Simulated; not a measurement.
**Preparing CaZnSi2O6 (C2/c) as a host crystal**

Aim: the runs on the perfect crystal CaZnSi2O6 (C2/c) that a defect calculation needs first.

Program: an electronic-structure code. Level of theory: plane-wave PAW DFT, PBEsol; relaxation of the host's cell and atoms; PAW set soft_1, in the first sound run; inputs show where later runs differ. Results are calculated unless marked as measured.

This is a report of a sequence of runs, with most program output left out.

### 1. Set-up

The structure is monoclinic, space group C2/c (No. 15). Conventional cell: a = 9.964 Å, b = 9.098 Å, c = 5.325 Å, α = 90.00°, β = 106.32°, γ = 90.00°. Nearest to Ca lie 8 O at 2.34 to 2.82 Å. Zn has 6 O at 2.09 to 2.21 Å nearest. Nearest to Si lie 4 O at 1.61 to 1.70 Å. Nearest to O lie 2 Si at 1.68 to 1.70 Å and 2 Ca at 2.64 to 2.82 Å. Nearest to O lie 1 Si at 1.61 Å and 1 Zn at 2.10 Å and 1 Ca at 2.34 Å. Nearest to O lie 1 Si at 1.62 Å and 2 Zn at 2.09 to 2.21 Å and 1 Ca at 2.37 Å. Farther neighbours and most contacts between anions are not listed.

### 2. Host cell relaxation

Cell and atoms are relaxed together, until forces and stress fall under their thresholds.

cell/input.yaml reads:

```yaml
crystal:
  lattice:
    - [4.982128, -4.549139, 0.0]
    - [4.982128, 4.549139, 0.0]
    - [-1.496347, 0.0, 5.110161]
  atoms:
    - { symbol: Ca, position: [0.297282, 0.702718, 0.75] }
    - { symbol: Ca, position: [0.702718, 0.297282, 0.25] }
    - { symbol: Zn, position: [0.903997, 0.096003, 0.75] }
    - { symbol: Zn, position: [0.096003, 0.903997, 0.25] }
    - { symbol: Si, position: [0.194096, 0.378358, 0.230662] }
    - { symbol: Si, position: [0.621642, 0.805904, 0.269338] }
    - { symbol: Si, position: [0.805904, 0.621642, 0.769338] }
    - { symbol: Si, position: [0.378358, 0.194096, 0.730662] }
    - { symbol: O, position: [0.331371, 0.366345, 0.997143] }
    - { symbol: O, position: [0.633655, 0.668629, 0.502857] }
    - { symbol: O, position: [0.668629, 0.633655, 0.002857] }
    - { symbol: O, position: [0.366345, 0.331371, 0.497143] }
    - { symbol: O, position: [0.114298, 0.608218, 0.323373] }
    - { symbol: O, position: [0.391782, 0.885702, 0.176627] }
    - { symbol: O, position: [0.885702, 0.391782, 0.676627] }
    - { symbol: O, position: [0.608218, 0.114298, 0.823373] }
    - { symbol: O, position: [0.205875, 0.026886, 0.643868] }
    - { symbol: O, position: [0.973114, 0.794125, 0.856132] }
    - { symbol: O, position: [0.794125, 0.973114, 0.356132] }
    - { symbol: O, position: [0.026886, 0.205875, 0.143868] }
basis:
  ecutwfc: 420
  xc_grid: 2
hamiltonian:
  xc: pbesol
  pseudopotentials: { kind: paw, paw: { folder: soft_1 }, xc_functional: pbe }
kpoints:
  mp_grid: { grid: [4, 4, 6] }
scf:
  occupations: { method: fixed }
  max_iter: 100
relax:
  f_tol: 0.005
  max_steps: 60
  cell: {}
output:
  forces: true
  stress: true
checkpoint:
  write: "../cell.run"
  compress: false
  write_wavefunctions: false
  write_every: 100000
```

Launch:

```bash
dft run input.yaml --threads 4 --pin off --max-ram 15073MiB --backend cpu --events-out ev --progress --plain --runs-dir out
```

Wall time 1.7 min (4 threads of Arm Neoverse V2, shared host); peak memory 1 GiB.

The steps of the relaxation:

```
step  energy less that of the first step (eV)  largest force component (eV/Å)  pressure (GPa)  volume (Å³)
   1                                   0.0000                          0.1038           -4.93       231.64
   2                                  -0.1458                          0.1023           -1.58       224.82
   3                                  -0.1685                          0.0510            0.04       222.19
   4                                  -0.1694                          0.0391            0.06       222.17
   5                                  -0.1698                          0.0183            0.03       222.14
   6                                  -0.1700                          0.0078            0.01       222.09
   7                                  -0.1701                          0.0063            0.01       222.06
   8                                  -0.1703                          0.0024            0.00       222.03
   9                                  -0.1498                          0.0024           -0.16       222.03
  10                                  -0.1509                          0.0062           -0.01       221.69
  11                                  -0.1509                          0.0043            0.02       221.68
 12*                                  -0.1500                          0.0043            0.02       221.68
```

Relaxation steps marked * repeat the geometry before them on a plane-wave basis chosen anew for their cell, so energy and pressure can jump there. The log counts 2 steps on a newly chosen plane-wave basis, not all of them marked here; energy and pressure can jump at such steps.

The run keeps the 4 symmetry operations that it works with, so distortions that break them were not tested.

```
     cell as run  before   after  change
           a (Å)   6.747   6.637  -1.6 %
           b (Å)   6.747   6.637  -1.6 %
           c (Å)   5.325   5.260  -1.2 %
           α (°)  101.98  101.81  -0.2 %
           β (°)  101.98  101.81  -0.2 %
           γ (°)   84.80   84.53  -0.3 %
volume (Å³/atom)   11.58   11.08  -4.3 %
```

The atoms that moved most (Å, as changes of fractional coordinates times the final cell):

```
atom      dx      dy      dz  length
 O15   0.009  -0.034  -0.009   0.036
 O13  -0.009   0.034   0.009   0.036
 O14   0.009   0.034  -0.009   0.036
 O16  -0.009  -0.034   0.009   0.036
 O12   0.025  -0.016  -0.009   0.031
  O9   0.025   0.016  -0.009   0.031
 O11  -0.025  -0.016   0.009   0.031
 O10  -0.025   0.016   0.009   0.031
```

This step gave:

```
pressure : 0.01708 GPa
```

The relaxation ends with a largest force component of 0.0043 eV/Å and a pressure of 0.02 GPa.

### 3. Dielectric tensors of the host

The response to a uniform electric field gives the electronic dielectric tensor.

This step: plane-wave PAW DFPT, PBEsol; dielectric tensors, Born charges and zone-centre modes of the host; PAW set soft_1.

eps/input.yaml reads:

```yaml
crystal:
  lattice:
    - [4.9118505836, -4.4640230355, 0.0099564922]
    - [4.9118505836, 4.4640230355, 0.0099564922]
    - [-1.4650273151, 0.0, 5.0520978506]
  atoms:
    - { symbol: Ca, position: [0.2989950433, 0.7010049567, 0.75] }
    - { symbol: Ca, position: [0.7010049567, 0.2989950433, 0.25] }
    - { symbol: Zn, position: [0.9056077211, 0.0943922789, 0.75] }
    - { symbol: Zn, position: [0.0943922789, 0.9056077211, 0.25] }
    - { symbol: Si, position: [0.1929925842, 0.379658229, 0.2302328868] }
    - { symbol: Si, position: [0.620341771, 0.8070074158, 0.2697671132] }
    - { symbol: Si, position: [0.8070074158, 0.620341771, 0.7697671132] }
    - { symbol: Si, position: [0.379658229, 0.1929925842, 0.7302328868] }
    - { symbol: O, position: [0.331884177, 0.3703575571, 0.9953746012] }
    - { symbol: O, position: [0.6296424429, 0.668115823, 0.5046253988] }
    - { symbol: O, position: [0.668115823, 0.6296424429, 0.0046253988] }
    - { symbol: O, position: [0.3703575571, 0.331884177, 0.4953746012] }
    - { symbol: O, position: [0.1098983974, 0.6113922776, 0.3252225003] }
    - { symbol: O, position: [0.3886077224, 0.8901016026, 0.1747774997] }
    - { symbol: O, position: [0.8901016026, 0.3886077224, 0.6747774997] }
    - { symbol: O, position: [0.6113922776, 0.1098983974, 0.8252225003] }
    - { symbol: O, position: [0.2049059436, 0.0258128526, 0.6437190575] }
    - { symbol: O, position: [0.9741871474, 0.7950940564, 0.8562809425] }
    - { symbol: O, position: [0.7950940564, 0.9741871474, 0.3562809425] }
    - { symbol: O, position: [0.0258128526, 0.2049059436, 0.1437190575] }
basis:
  ecutwfc: 420
hamiltonian:
  xc: pbesol
  pseudopotentials: { kind: paw, paw: { folder: soft_1 }, xc_functional: pbe }
kpoints:
  mp_grid: { grid: [4, 4, 5] }
scf:
  occupations: { method: fixed }
  max_iter: 100
phonons:
  method: dfpt
  dielectric: true
  rigid_motions: translations
```

It took 14 min on 4 threads; peak memory 3.5 GiB.

Electronic dielectric tensor:

```
3.28 0.00 0.07
0.00 3.29 0.00
0.07 0.00 3.34
```

Static dielectric tensor:

```
10.93  0.00 -0.82
 0.00  9.57  0.00
-0.82  0.00  9.12
```

The principal values of the electronic dielectric tensor are 3.24, 3.29 and 3.39. The principal values of the static dielectric tensor are 8.80, 9.57 and 11.24.

### 4. Primitive cell on a dense mesh

A dense mesh gives the host's converged energy, against which the supercell's sampling is tested.

This step: plane-wave PAW DFT, PBEsol; single point of the host's primitive cell on a dense mesh; PAW set soft_1.

dense/input.yaml, as its differences from eps/input.yaml of step 3:

```diff
@@ -28,2 +28,3 @@
   ecutwfc: 420
+  xc_grid: 2
 hamiltonian:
@@ -32,9 +33,5 @@
 kpoints:
-  mp_grid: { grid: [4, 4, 5] }
+  mp_grid: { grid: [4, 4, 6] }
 scf:
-  occupations: { method: fixed }
-  max_iter: 100
-phonons:
-  method: dfpt
-  dielectric: true
-  rigid_motions: translations
+  occupations: { method: fermi_dirac, width: 0.01 }
+  max_iter: 80
```

The job ended after 13 s (4 threads; peak memory 0.99 GiB; 50 s of CPU time).

### 5. Self-consistent run

This step: plane-wave PAW DFT, PBEsol; single point of the defect-free supercell, a test of its k-points; PAW set soft_1.

System of this step: CaZnSi2O6 (C2/c). The structure is monoclinic, space group C2/c (No. 15). The conventional cell has a = 9.824 Å, b = 8.928 Å, c = 5.260 Å, α = 90.00°, β = 106.06°, γ = 90.00°. Nearest to Ca lie 8 O at 2.32 to 2.74 Å. Nearest to Zn lie 6 O at 2.06 to 2.16 Å. Si has 4 O at 1.60 to 1.69 Å nearest. O has 2 Si at 1.67 to 1.69 Å and 2 Ca at 2.59 to 2.74 Å nearest. O has 1 Si at 1.60 Å and 1 Zn at 2.06 Å and 1 Ca at 2.32 Å nearest. Nearest to O lie 1 Si at 1.61 Å and 2 Zn at 2.07 to 2.16 Å and 1 Ca at 2.33 Å. Farther neighbours and most contacts between anions are not listed.

pristine.sampling/input.yaml reads:

```yaml
crystal:
  lattice:
    - [4.9118505836, -4.4640230355, 0.0099564922]
    - [4.9118505836, 4.4640230355, 0.0099564922]
    - [-2.9300546302, 0.0, 10.1041957012]
  atoms:
    - { symbol: Ca, position: [0.2989950433, 0.7010049567, 0.375] }
    - { symbol: Ca, position: [0.7010049567, 0.2989950433, 0.125] }
    - { symbol: Zn, position: [0.9056077211, 0.0943922789, 0.375] }
    - { symbol: Zn, position: [0.0943922789, 0.9056077211, 0.125] }
    - { symbol: Si, position: [0.1929925842, 0.379658229, 0.1151164434] }
    - { symbol: Si, position: [0.620341771, 0.8070074158, 0.1348835566] }
    - { symbol: Si, position: [0.8070074158, 0.620341771, 0.3848835566] }
    - { symbol: Si, position: [0.379658229, 0.1929925842, 0.3651164434] }
[... 28 atom lines left out ...]
    - { symbol: O, position: [0.2049059436, 0.0258128526, 0.8218595288] }
    - { symbol: O, position: [0.9741871474, 0.7950940564, 0.9281404712] }
    - { symbol: O, position: [0.7950940564, 0.9741871474, 0.6781404712] }
    - { symbol: O, position: [0.0258128526, 0.2049059436, 0.5718595288] }
basis:
  ecutwfc: 420
  xc_grid: 2
hamiltonian:
  xc: pbesol
  pseudopotentials: { kind: paw, paw: { folder: soft_1 }, xc_functional: pbe }
kpoints:
  mp_grid: { grid: [1, 1, 1], shift: [0.25, 0.25, 0.25] }
scf:
  occupations: { method: fermi_dirac, width: 0.01 }
  max_iter: 80
```

The job ended after 2.4 s (4 threads; peak memory 0.7 GiB; 8.5 s of CPU time).

This step gave:

| Quantity | Value |
| --- | --- |
| energy over dense mesh | 0.001630 eV/atom |

### 6. Defect free supercell relaxed from its symmetric sites

This cell, the one that will hold the defects, is built from the relaxed host. Its coarser k-points can move the atoms a little, so it is relaxed from the symmetric sites, as the reference for the test of stability.

This step: plane-wave PAW DFT, PBEsol; relaxation of the defect-free supercell from its symmetric sites; PAW set soft_1.

pristine.symmetric/input.yaml, as its differences from pristine.sampling/input.yaml of step 5:

```diff
@@ -57 +57,12 @@
   max_iter: 80
+output:
+  forces: true
+relax:
+  f_tol: 0.01
+  max_steps: 60
+  escape_saddle: false
+checkpoint:
+  write: "../pristine.symmetric.run"
+  compress: false
+  write_wavefunctions: false
+  write_every: 100000
```

It took 8.2 s on 4 threads; peak memory 0.72 GiB; 29 s of CPU time.

The steps of the relaxation:

```
step  energy less that of the first step (eV)  largest force component (eV/Å)
   1                                   0.0000                          0.0339
   2                                  -0.0008                          0.0191
   3                                  -0.0016                          0.0169
   4                                  -0.0019                          0.0106
   5                                  -0.0020                          0.0070
```

Forces are held to the 8 operations that the run works with; a distortion that breaks them can't arise in this run.

The atoms that moved most (Å):

```
atom      dx      dy      dz  length
 O32  -0.004   0.011   0.011   0.016
  O9  -0.004  -0.011   0.011   0.016
 O31   0.004   0.011  -0.011   0.016
 O30   0.004  -0.011  -0.011   0.016
 O12  -0.004   0.011   0.011   0.016
 O11   0.004   0.011  -0.011   0.016
 O10   0.004  -0.011  -0.011   0.016
 O29  -0.004  -0.011   0.011   0.016
```

Final coordinates:

```xyz
40
Lattice="4.9119 -4.4640 0.0100 4.9119 4.4640 0.0100 -2.9301 0.0000 10.1042" Properties=species:S:1:pos:R:3 pbc="T T T"
Ca    3.8131    1.7956    3.7990
Ca    4.5456   -1.7956    1.2730
Zn    3.8131   -3.6221    3.7990
Zn    4.5456    3.6221    1.2730
Si    2.4722    0.8332    1.1728
Si    6.6190    0.8332    1.3731
Si    5.8864   -0.8332    3.8992
Si    1.7397   -0.8332    3.6989
O     1.9874    0.1608    5.0468
O     5.6387    0.1608    2.5512
O     6.3713   -0.1608    0.0252
O     2.7199   -0.1608    2.5208
O     3.0659    2.2410    1.6427
O     6.0253    2.2410    0.9033
O     5.2928   -2.2410    3.4293
O     2.3334   -2.2410    4.1688
O     0.1875   -0.7993    3.2573
O     7.4386   -0.7993    4.3408
O     8.1712    0.7993    1.8147
O     0.9200    0.7993    0.7312
Ca    2.3481    1.7956    8.8511
Ca    3.0806   -1.7956    6.3251
Zn    2.3481   -3.6221    8.8511
Zn    3.0806    3.6221    6.3251
Si    1.0072    0.8332    6.2249
Si    5.1539    0.8332    6.4252
Si    4.4214   -0.8332    8.9513
Si    0.2747   -0.8332    8.7510
O     0.5224    0.1608   10.0989
O     4.1737    0.1608    7.6033
O     4.9062   -0.1608    5.0773
O     1.2549   -0.1608    7.5729
O     1.6009    2.2410    6.6948
O     4.5603    2.2410    5.9554
O     3.8277   -2.2410    8.4814
O     0.8684   -2.2410    9.2209
O    -1.2775   -0.7993    8.3094
O     5.9736   -0.7993    9.3929
O     6.7061    0.7993    6.8668
O    -0.5450    0.7993    5.7833
```

### 7. Defect free supercell relaxed from displaced atoms

This step: plane-wave PAW DFT, PBEsol; relaxation of the defect-free supercell from random displacements, a test of the host's stability; PAW set soft_1.

pristine.rattled/input.yaml, as its differences from pristine.symmetric/input.yaml of step 6:

```diff
@@ -61,6 +61,6 @@
   f_tol: 0.01
-  max_steps: 60
-  escape_saddle: false
+  max_steps: 120
+  random_displacement: { amplitude: 0.08, seed: 574 }
 checkpoint:
-  write: "../pristine.symmetric.run"
+  write: "../pristine.rattled.run"
   compress: false
```

Wall time 16 s (4 threads); peak memory 0.74 GiB.

Step by step:

```
step  energy less that of the first step (eV)  largest force component (eV/Å)
   1                                   0.0000                          4.9647
   2                                  -1.3790                          2.9317
   3                                  -2.0778                          0.1475
   4                                  -2.0941                          0.0298
   5                                  -2.0945                          0.0065
```

The atoms that moved most (Å, from the sites as typed, ahead of the random displacement, the mean shift of all atoms taken out):

```
atom      dx      dy      dz  length
 O32  -0.004   0.011   0.010   0.015
 O12  -0.003   0.011   0.010   0.015
 O29  -0.004  -0.010   0.010   0.015
 O30   0.004  -0.010  -0.010   0.015
 O31   0.004   0.010  -0.010   0.015
 O11   0.004   0.010  -0.010   0.015
  O9  -0.004  -0.010   0.010   0.015
 O10   0.003  -0.010  -0.010   0.015
```

The relaxed structure:

```xyz
40
Lattice="4.9119 -4.4640 0.0100 4.9119 4.4640 0.0100 -2.9301 0.0000 10.1042" Properties=species:S:1:pos:R:3 pbc="T T T"
Ca    3.8160    1.8022    3.7885
Ca    4.5479   -1.7888    1.2623
Zn    3.8155   -3.6158    3.7885
Zn    4.5481    3.6291    1.2625
Si    2.4749    0.8402    1.1619
Si    6.6209    0.8399    1.3633
Si    5.8886   -0.8267    3.8894
Si    1.7426   -0.8265    3.6880
O     1.9899    0.1683    5.0357
O     5.6410    0.1682    2.5417
O     6.3735   -0.1548    0.0155
O     2.7225   -0.1544    2.5097
O     3.0689    2.2475    1.6325
O     6.0272    2.2472    0.8924
O     5.2950   -2.2340    3.4185
O     2.3364   -2.2339    4.1585
O     0.1902   -0.7929    3.2467
O     7.4410   -0.7926    4.3304
O     8.1734    0.8059    1.8043
O     0.9225    0.8063    0.7209
Ca    2.3504    1.8021    8.8405
Ca    3.0829   -1.7890    6.3148
Zn    2.3503   -3.6159    8.8409
Zn    3.0828    3.6290    6.3145
Si    1.0098    0.8403    6.2137
Si    5.1560    0.8399    6.4154
Si    4.4234   -0.8268    8.9415
Si    0.2773   -0.8265    8.7399
O     0.5246    0.1682   10.0878
O     4.1760    0.1680    7.5937
O     4.9087   -0.1549    5.0676
O     1.2571   -0.1544    7.5617
O     1.6033    2.2477    6.6847
O     4.5624    2.2473    5.9445
O     3.8297   -2.2342    8.4710
O     0.8712   -2.2338    9.2109
O    -1.2751   -0.7928    8.2989
O     5.9757   -0.7929    9.3827
O     6.7083    0.8061    6.8567
O    -0.5425    0.8063    5.7725
```

The relaxation ends 52 meV an atom lower than the displaced start, with a largest force component of 0.0065 eV/Å.

### 8. Outcome

| Item | Value |
| --- | --- |
| primitive cell vectors, lengths | 6.637, 6.637, 5.260 Å |
| electronic dielectric constant | principal values (3.24, 3.29, 3.39) |
| static dielectric constant | principal values (8.80, 9.57, 11.24) |
| gap on the k-mesh of the response run (PBEsol) | 4.16 eV |
| supercell relaxed in its symmetry less the displaced and relaxed one | 0.000 eV |
| energy an atom at one point at (¼, ¼, ¼) less that on the dense mesh | 0.002 eV |

Step 6: First to last step the energy falls by 0.002 eV; the largest move, 0.016 Å, is that of O32 and 7 other atoms alike. Step 7: The energy fell by 2.094 eV from the randomly displaced start; against the sites as typed, O32 ends farthest off, by 0.02 Å, once the mean shift is taken out. The displaced cell ends within 0.01 eV of the symmetric one relaxed in its symmetry, so no lower structure shows in this supercell. The k-mesh can miss the band edges, so this gap is an upper bound at this level. All at zero temperature.

[Logs are printed without paths, hosts, clocks, repeated set-up lines and the standing remarks that a program may print on its own settings, such as how far it seeks lower states.]

[Hosts, paths, dates, database ids (printed as entryN), source tags and the programs' standing remarks are cut or masked in the printed files.]

[Runs of the host that timed out are not shown.]

[For some hosts the program warned that the k-mesh of the response run may be too coarse for force constants and the static dielectric constant; such warnings are not always shown.]
